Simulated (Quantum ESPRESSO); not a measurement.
# CaC2: band edges, effective masses and transport

Wanted: the gap, valleys, effective masses and constant-relaxation-time transport of CaC2.

Calculated with Quantum ESPRESSO 7.5; DFT PBEsol, scalar-relativistic, plane waves, PseudoDojo stringent norm-conserving pseudopotentials.

Most raw output is cut from this account.

## (1) Starting point

Symmetry: Immm, No. 71, orthorhombic system. Conventional cell: a = 3.790 Å, b = 4.887 Å, c = 5.360 Å, α = 90.00°, β = 90.00°, γ = 90.00°. Nearest to Ca lie 8 C at 2.62 to 2.75 Å. C has 1 C at 1.26 Å and 4 Ca at 2.62 to 2.75 Å nearest. Farther neighbours are not listed.

## (2) A first look on a coarse mesh

A coarse mesh with broad smearing shows cheaply whether there is a gap and how far the cell is from rest. The later settings follow from it.

File probe.in:

```
&CONTROL
  calculation = 'scf'
  prefix      = 'x'
  outdir      = './tmp'
  pseudo_dir  = './pseudo'
  tprnfor     = .true.
  tstress     = .true.
  verbosity   = 'high'
/
&SYSTEM
  ibrav       = 0
  nat         = 3
  ntyp        = 2
  ecutwfc     = 82.0
  occupations = 'smearing'
  smearing    = 'gaussian'
  degauss     = 0.01
/
&ELECTRONS
  conv_thr         = 1.0d-07
  mixing_beta      = 0.7
  electron_maxstep = 100
/
ATOMIC_SPECIES
 Ca     40.0780  Ca.upf
 C      12.0110  C.upf
CELL_PARAMETERS angstrom
    -1.894877000    2.443261000    2.680131000
     1.894877000   -2.443261000    2.680131000
     1.894877000    2.443261000   -2.680131000
ATOMIC_POSITIONS crystal
 Ca     0.000000000   0.000000000   0.000000000
 C      0.371239000   0.500000000   0.871239000
 C      0.628761000   0.500000000   0.128761000
K_POINTS automatic
 6 6 6 0 0 0
```

Command:

```
$ OMP_NUM_THREADS=1 mpirun -n 4 pw.x -nk 4 -in probe.in > probe.out
```

Run time: 15 s. Hardware: 4 MPI ranks of Arm Neoverse V1, shared host; peak memory 0.08 GiB; 58 s of CPU time.

This step gave:

* free energy: -1378.0954 eV
* energy per atom: -459.3651 eV
* volume per atom: 16.54 Å³
* pressure: -2.241 GPa
* gap on the ground-state mesh: 2.343 eV

Force by atom:

```tsv
atom	x (eV/Å)	y (eV/Å)	z (eV/Å)	size
Ca1	0.000	0.000	0.000	0.000
C2	0.000	-0.153	0.000	0.153
C3	0.000	0.153	0.000	0.153
```

The cell starts stretched (-2.2 GPa), and the mesh shows a gap of 2.34 eV.

## (3) Relaxation

Band edges move by tens of meV for each per cent of volume, so cell and ions are relaxed before anything is read from the bands.

File relax.in:

```
&CONTROL
  calculation   = 'vc-relax'
  prefix        = 'x'
  outdir        = './tmp'
  pseudo_dir    = './pseudo'
  tprnfor       = .true.
  tstress       = .true.
  forc_conv_thr = 2.0d-05
  etot_conv_thr = 1.0d-07
  nstep         = 40
/
&SYSTEM
  ibrav       = 0
  nat         = 3
  ntyp        = 2
  ecutwfc     = 82.0
  occupations = 'fixed'
  nbnd        = 11
/
&ELECTRONS
  conv_thr         = 1.0d-11
  mixing_beta      = 0.7
  electron_maxstep = 100
/
&IONS
/
&CELL
  press_conv_thr = 0.1
/
ATOMIC_SPECIES
 Ca     40.0780  Ca.upf
 C      12.0110  C.upf
CELL_PARAMETERS angstrom
    -1.894877000    2.443261000    2.680131000
     1.894877000   -2.443261000    2.680131000
     1.894877000    2.443261000   -2.680131000
ATOMIC_POSITIONS crystal
 Ca     0.000000000   0.000000000   0.000000000
 C      0.371239000   0.500000000   0.871239000
 C      0.628761000   0.500000000   0.128761000
K_POINTS automatic
 8 8 8 0 0 0
```

Command:

```
$ OMP_NUM_THREADS=1 mpirun -n 4 pw.x -nk 4 -in relax.in > relax.out
```

It took 4.6 min on 4 MPI ranks; peak memory 0.09 GiB; 18 min of CPU time.

The steps of the relaxation:

```tsv
step	energy less that of the first step (eV)	largest force (eV/Å)	volume (Å³)
1	0.0000	0.1525	49.63
2	-0.0076	0.0827	49.07
3	-0.0139	0.3751	48.18
4	-0.0158	0.2294	47.36
5	-0.0164	0.0183	47.57
6	-0.0164	0.0021	47.58
7	-0.0165	0.0031	47.58
8	-0.0165	0.0024	47.57
9	-0.0165	0.0001	47.56
10	-0.0165	0.0012	47.56
11	-0.0165	0.0016	47.56
12	-0.0165	0.0008	47.56
13	-0.0165	0.0002	47.56
14	-0.0160	0.0004	47.56
```

```tsv
conventional cell, symmetrised	before	after	change
a (Å)	3.790	3.731	-1.5 %
b (Å)	4.887	4.846	-0.8 %
c (Å)	5.360	5.261	-1.8 %
volume (Å³/atom)	16.54	15.85	-4.2 %
```

Final coordinates:

```cif
data_structure
_symmetry_space_group_name_H-M 'P 1'
_symmetry_Int_Tables_number 1
_cell_length_a 4.0336
_cell_length_b 4.0336
_cell_length_c 4.0336
_cell_angle_alpha 124.904
_cell_angle_beta 106.167
_cell_angle_gamma 98.590
_cell_volume 47.56
loop_
_atom_site_label
_atom_site_type_symbol
_atom_site_fract_x
_atom_site_fract_y
_atom_site_fract_z
_atom_site_occupancy
Ca1 Ca 0.00000 0.00000 0.00000 1
C2 C 0.37016 0.50000 0.87016 1
C3 C 0.62984 0.50000 0.12984 1
```

Numbers from this step:

- free energy: -1378.1114 eV
- energy per atom: -459.3705 eV
- volume per atom: 15.85 Å³
- pressure: -0.02300 GPa
- gap on the ground-state mesh: 2.142 eV

The relaxation ends with a largest force of 4.4e-4 eV/Å.

## (4) Ground state

The self-consistent density of the unstrained cell, on which its band runs build.

File scf.in:

```
&CONTROL
  calculation = 'scf'
  prefix      = 'x'
  outdir      = './tmp'
  pseudo_dir  = './pseudo'
  tprnfor     = .true.
  tstress     = .true.
/
&SYSTEM
  ibrav       = 0
  nat         = 3
  ntyp        = 2
  ecutwfc     = 82.0
  occupations = 'fixed'
  nbnd        = 11
/
&ELECTRONS
  conv_thr         = 1.0d-12
  mixing_beta      = 0.7
  electron_maxstep = 100
/
ATOMIC_SPECIES
 Ca     40.0780  Ca.upf
 C      12.0110  C.upf
CELL_PARAMETERS angstrom
    -1.865517651    2.422785114    2.630573866
     1.865517651   -2.422785114    2.630573866
     1.865517651    2.422785114   -2.630573866
ATOMIC_POSITIONS crystal
 Ca     0.000000000   0.000000000   0.000000000
 C      0.370160565   0.500000000   0.870160565
 C      0.629839435   0.500000000   0.129839435
K_POINTS automatic
 8 8 8 0 0 0
```

Command:

```
$ OMP_NUM_THREADS=1 mpirun -n 4 pw.x -nk 4 -in scf.in > scf.out
```

Wall time 32 s (4 MPI ranks); peak memory 0.09 GiB.

At this level the gap is 2.14 eV on the k-mesh of the self-consistent run, which can miss the band edges.

## (5) Band mesh and path

Transport needs the bands over the whole zone. They are solved at fixed density on 12×12×12 points, with empty bands.

nscf.in, as its differences from scf.in of step 4:

```diff
@@ -1,3 +1,4 @@
 &CONTROL
-  calculation = 'scf'
+  verbosity = 'high'
+  calculation = 'nscf'
   prefix      = 'x'
@@ -5,6 +6,5 @@
   pseudo_dir  = './pseudo'
-  tprnfor     = .true.
-  tstress     = .true.
 /
 &SYSTEM
+  nbnd = 18
   ibrav       = 0
@@ -14,5 +14,6 @@
   occupations = 'fixed'
-  nbnd        = 11
 /
 &ELECTRONS
+  diago_full_acc = .true.
+  diago_thr_init = 1.0d-9
   conv_thr         = 1.0d-12
@@ -33,2 +34,2 @@
 K_POINTS automatic
- 8 8 8 0 0 0
+ 12 12 12 0 0 0
```

Command:

```
$ OMP_NUM_THREADS=1 mpirun -n 4 pw.x -nk 4 -in nscf.in > nscf.out
```

Wall time 79 s (4 MPI ranks); peak memory 0.08 GiB.

Numbers from this step:

```yaml
gap_on_the_band_mesh: 2.142 eV
```

## (6) Bands along a path

The levels are followed along a path through the zone.

A path through the symmetry points, for the eye.

bands.in, as its differences from nscf.in of step 5:

```diff
@@ -2,3 +2,3 @@
   verbosity = 'high'
-  calculation = 'nscf'
+  calculation = 'bands'
   prefix      = 'x'
@@ -33,3 +33,12 @@
  C      0.629839435   0.500000000   0.129839435
-K_POINTS automatic
- 12 12 12 0 0 0
+K_POINTS crystal
+ 92
+   0.000000000  0.000000000  0.000000000 1
+   0.062500000  0.062500000 -0.062500000 1
+   0.125000000  0.125000000 -0.125000000 1
+   0.187500000  0.187500000 -0.187500000 1
+   0.250000000  0.250000000 -0.250000000 1
+   0.312500000  0.312500000 -0.312500000 1
+   0.375000000  0.375000000 -0.375000000 1
+   0.437500000  0.437500000 -0.437500000 1
+      [... 84 more points cut here ...]
```

Command:

```
$ OMP_NUM_THREADS=1 mpirun -n 4 pw.x -nk 4 -in bands.in > bands.out
```

Elapsed: 26 s, on 4 MPI ranks; peak memory 0.08 GiB.

The electronic bands at the labelled points (eV, zero at the Fermi or highest occupied level of the dense run; v1 is the highest filled band, c1 the lowest empty one):

```tsv
point	v4	v3	v2	v1	c1	c2	c3	c4
Γ	-2.33	-2.29	-0.56	-0.30	2.14	3.50	5.65	5.94
halfway	-3.08	-2.73	-1.03	-0.71	4.11	4.74	4.83	7.17
X	-3.49	-2.27	-1.14	-0.91	4.33	4.85	6.70	7.42
halfway	-3.50	-2.21	-1.22	-1.01	4.72	4.95	6.44	7.11
F2	-3.53	-2.03	-1.78	-0.76	5.20	5.63	5.78	6.46
jump to Σ0	-3.53	-2.03	-1.78	-0.76	5.20	5.63	5.78	6.46
halfway	-3.12	-2.56	-1.05	-0.42	3.23	4.94	5.16	6.89
Γ	-2.33	-2.29	-0.56	-0.30	2.14	3.50	5.65	5.94
halfway	-4.12	-1.55	-0.96	-0.05	3.83	5.46	6.07	6.54
Y0	-3.54	-2.25	-1.06	-0.92	4.35	4.92	6.57	7.40
jump to U0	-3.54	-2.25	-1.06	-0.92	4.35	4.92	6.57	7.40
halfway	-3.50	-2.26	-1.12	-0.92	4.34	4.87	6.66	7.42
X	-3.49	-2.27	-1.14	-0.91	4.33	4.85	6.70	7.42
jump to Γ	-2.33	-2.29	-0.56	-0.30	2.14	3.50	5.65	5.94
halfway	-2.95	-2.54	-1.00	-0.69	3.15	4.59	5.73	6.54
R	-3.45	-2.95	-1.36	-0.81	4.25	6.28	6.73	7.10
halfway	-3.42	-2.66	-1.49	-0.75	3.83	5.23	6.53	7.72
W	-3.40	-2.05	-1.95	-0.68	3.68	4.33	6.35	7.84
halfway	-4.00	-1.78	-1.60	-0.46	4.55	4.55	6.46	6.73
S	-4.45	-1.74	-1.06	-0.22	4.72	5.42	6.22	6.91
halfway	-3.76	-1.37	-0.81	-0.73	3.32	4.56	5.58	6.54
Γ	-2.33	-2.29	-0.56	-0.30	2.14	3.50	5.65	5.94
halfway	-3.49	-1.40	-0.97	-0.71	2.62	4.47	5.99	6.57
T	-3.51	-1.48	-1.19	-0.79	2.43	3.78	7.19	7.19
halfway	-3.46	-1.78	-1.60	-0.72	3.21	3.74	7.16	7.77
W	-3.40	-2.05	-1.95	-0.68	3.68	4.33	6.35	7.84
```

The path shows an indirect gap of 2.16 eV (valence top between Γ and Y0, conduction bottom at Γ). The least direct gap is 2.45 eV.

## (7) Locating the extrema

An extremum need not lie on a mesh point. Small steps around each candidate give slope and curvature, and a Newton step moves towards the true extremum.

Changes to bands.in since step 6:

```diff
@@ -34,11 +34,21 @@
 K_POINTS crystal
- 92
-   0.000000000  0.000000000  0.000000000 1
-   0.062500000  0.062500000 -0.062500000 1
-   0.125000000  0.125000000 -0.125000000 1
-   0.187500000  0.187500000 -0.187500000 1
-   0.250000000  0.250000000 -0.250000000 1
-   0.312500000  0.312500000 -0.312500000 1
-   0.375000000  0.375000000 -0.375000000 1
-   0.437500000  0.437500000 -0.437500000 1
-      [... 84 more points cut here ...]
+ 19
+   0.250000000 -0.250000000  0.250000000 1
+   0.228191554 -0.228191554  0.271808446 1
+   0.278323065 -0.278323065  0.278323065 1
+   0.280752176 -0.219247824  0.219247824 1
+   0.254606531 -0.254606531  0.285448331 1
+   0.214551669 -0.214551669  0.245393469 1
+   0.256324172 -0.212834028  0.243675828 1
+   0.212834028 -0.256324172  0.287165972 1
+   0.291772504 -0.248282359  0.248282359 1
+   0.248282359 -0.291772504  0.291772504 1
+   0.271808446 -0.271808446  0.228191554 1
+   0.221676935 -0.221676935  0.221676935 1
+   0.219247824 -0.280752176  0.280752176 1
+   0.245393469 -0.245393469  0.214551669 1
+   0.285448331 -0.285448331  0.254606531 1
+   0.243675828 -0.287165972  0.256324172 1
+   0.287165972 -0.243675828  0.212834028 1
+   0.208227496 -0.251717641  0.251717641 1
+   0.251717641 -0.208227496  0.208227496 1
```

Run time: 5.6 s. Hardware: 4 MPI ranks; peak memory 0.08 GiB; 22 s of CPU time.

## (8) Locating the extrema

File bands.in:

```
&CONTROL
  verbosity = 'high'
  calculation = 'bands'
  prefix      = 'x'
  outdir      = './tmp'
  pseudo_dir  = './pseudo'
/
&SYSTEM
  nbnd = 18
  ibrav       = 0
  nat         = 3
  ntyp        = 2
  ecutwfc     = 82.0
  occupations = 'fixed'
/
&ELECTRONS
  diago_full_acc = .true.
  diago_thr_init = 1.0d-9
  conv_thr         = 1.0d-12
  mixing_beta      = 0.7
  electron_maxstep = 100
/
ATOMIC_SPECIES
 Ca     40.0780  Ca.upf
 C      12.0110  C.upf
CELL_PARAMETERS angstrom
    -1.865517651    2.422785114    2.630573866
     1.865517651   -2.422785114    2.630573866
     1.865517651    2.422785114   -2.630573866
ATOMIC_POSITIONS crystal
 Ca     0.000000000   0.000000000   0.000000000
 C      0.370160565   0.500000000   0.870160565
 C      0.629839435   0.500000000   0.129839435
K_POINTS crystal
 19
   0.265563158 -0.265563158  0.265563158 1
   0.258293676 -0.258293676  0.272832640 1
   0.275004180 -0.275004180  0.275004180 1
   0.275813883 -0.255312433  0.255312433 1
   0.267098669 -0.267098669  0.277379268 1
   0.253747048 -0.253747048  0.264027648 1
   0.267671216 -0.253174501  0.263455101 1
   0.253174501 -0.267671216  0.277951815 1
   0.279487326 -0.264990611  0.264990611 1
   0.264990611 -0.279487326  0.279487326 1
   0.272832640 -0.272832640  0.258293676 1
   0.256122136 -0.256122136  0.256122136 1
   0.255312433 -0.275813883  0.275813883 1
   0.264027648 -0.264027648  0.253747048 1
   0.277379268 -0.277379268  0.267098669 1
   0.263455101 -0.277951815  0.267671216 1
   0.277951815 -0.263455101  0.253174501 1
   0.251638990 -0.266135705  0.266135705 1
   0.266135705 -0.251638990  0.251638990 1
```

It took 5.6 s on 4 MPI ranks; peak memory 0.08 GiB; 22 s of CPU time.

## (9) Curvature at the band edges

The curvature is taken from levels at small steps around each extremum, in 13 directions and at two step lengths.

File bands.in:

```
&CONTROL
  verbosity = 'high'
  calculation = 'bands'
  prefix      = 'x'
  outdir      = './tmp'
  pseudo_dir  = './pseudo'
/
&SYSTEM
  nbnd = 18
  ibrav       = 0
  nat         = 3
  ntyp        = 2
  ecutwfc     = 82.0
  occupations = 'fixed'
/
&ELECTRONS
  diago_full_acc = .true.
  diago_thr_init = 1.0d-9
  conv_thr         = 1.0d-12
  mixing_beta      = 0.7
  electron_maxstep = 100
/
ATOMIC_SPECIES
 Ca     40.0780  Ca.upf
 C      12.0110  C.upf
CELL_PARAMETERS angstrom
    -1.865517651    2.422785114    2.630573866
     1.865517651   -2.422785114    2.630573866
     1.865517651    2.422785114   -2.630573866
ATOMIC_POSITIONS crystal
 Ca     0.000000000   0.000000000   0.000000000
 C      0.370160565   0.500000000   0.870160565
 C      0.629839435   0.500000000   0.129839435
K_POINTS crystal
 212
   0.000000000  0.000000000  0.000000000 1
  -0.002375251  0.002375251  0.002375251 1
   0.003084786 -0.003084786  0.003084786 1
   0.003349351  0.003349351 -0.003349351 1
   0.000501717 -0.000501717  0.003860829 1
  -0.003860829  0.003860829 -0.000501717 1
   0.000688793  0.004047905 -0.000688793 1
  -0.004047905 -0.000688793  0.004047905 1
      [... 204 more points cut here ...]
```

Run time: 52 s. Hardware: 4 MPI ranks; peak memory 0.08 GiB; 3.4 min of CPU time.

This step gave:

| Quantity | Value |
| --- | --- |
| gap | 2.130 eV |
| least direct gap at the extrema | 2.447 eV |

Principal masses from central differences at 0.008 and 0.03 1/Å; none where several bands meet, where no mass tensor could be fitted or where the gap at the point is too small for a parabola; 0.04 and 0.08 1/Å away from Γ, extrapolated to zero step, since the plane-wave count jumps with k. Band extrema:

```tsv
band	point	k1	k2	k3	valleys in the zone	degeneracy	E - E_VBM (eV)	direct gap there (eV)	m1 (m_e)	m2 (m_e)	m3 (m_e)	DOS mass of one valley (m_e)	conductivity mass (m_e)	non-parabolicity (1/eV)
conduction	Γ	0	0	0	1	1	2.13	2.447	0.385	0.571	1.35	0.666	0.589	-
conduction	T	0	0	-0.5	2	1	2.417	3.217	0.376	0.392	2.61	0.727	0.536	-
valence	Γ-Y_0 0.57	0.2653	-0.2653	0.2653	2	1	0	4.23	0.519	1.8	2.63	1.35	1.05	-
valence	Γ	0	0	0	1	1	-0.3169	2.447	0.884	1.64	2.02	1.43	1.34	-
```

Cartesian directions of the cell. Directional masses, by row:

```tsv
band	point	branch from the edge	offset from the edge (eV)	m along 100 (m_e)	m along 010 (m_e)	m along 001 (m_e)	m along 110 (m_e)	m along 101 (m_e)	m along 011 (m_e)	m along 111 (m_e)
conduction	Γ	1	0	1.35	0.57	0.385	0.803	0.598	0.46	0.589
conduction	T	1	0	0.751	0.623	0.376	2.55	0.501	0.469	0.872
valence	Γ-Y_0 0.57	1	0	1.8	0.519	2.63	0.806	2.14	0.868	1.05
valence	Γ	1	0	1.64	0.885	2.03	1.15	1.81	1.23	1.34
```

Band alignment, in eV, zero at the valence-band maximum:

```tsv
	energy (eV)
conduction Γ	2.13
conduction T	2.42
valence Γ-Y_0 0.57	0.00
valence Γ	-0.32
```

The refined gap is 2.130 eV, 12 meV under the value on the ground-state mesh, which misses an extremum.

(Part 1 of 2 ends here.)

[Launcher and loader lines and one remark on files are left out of these logs.]

[Logs are printed without paths, hosts, clocks, repeated set-up lines and the standing remarks that a program may print on its own settings, such as how far it seeks lower states.]

[Hosts, paths, dates, database ids (printed as entryN), source tags and the programs' standing remarks are cut or masked in the printed files.]
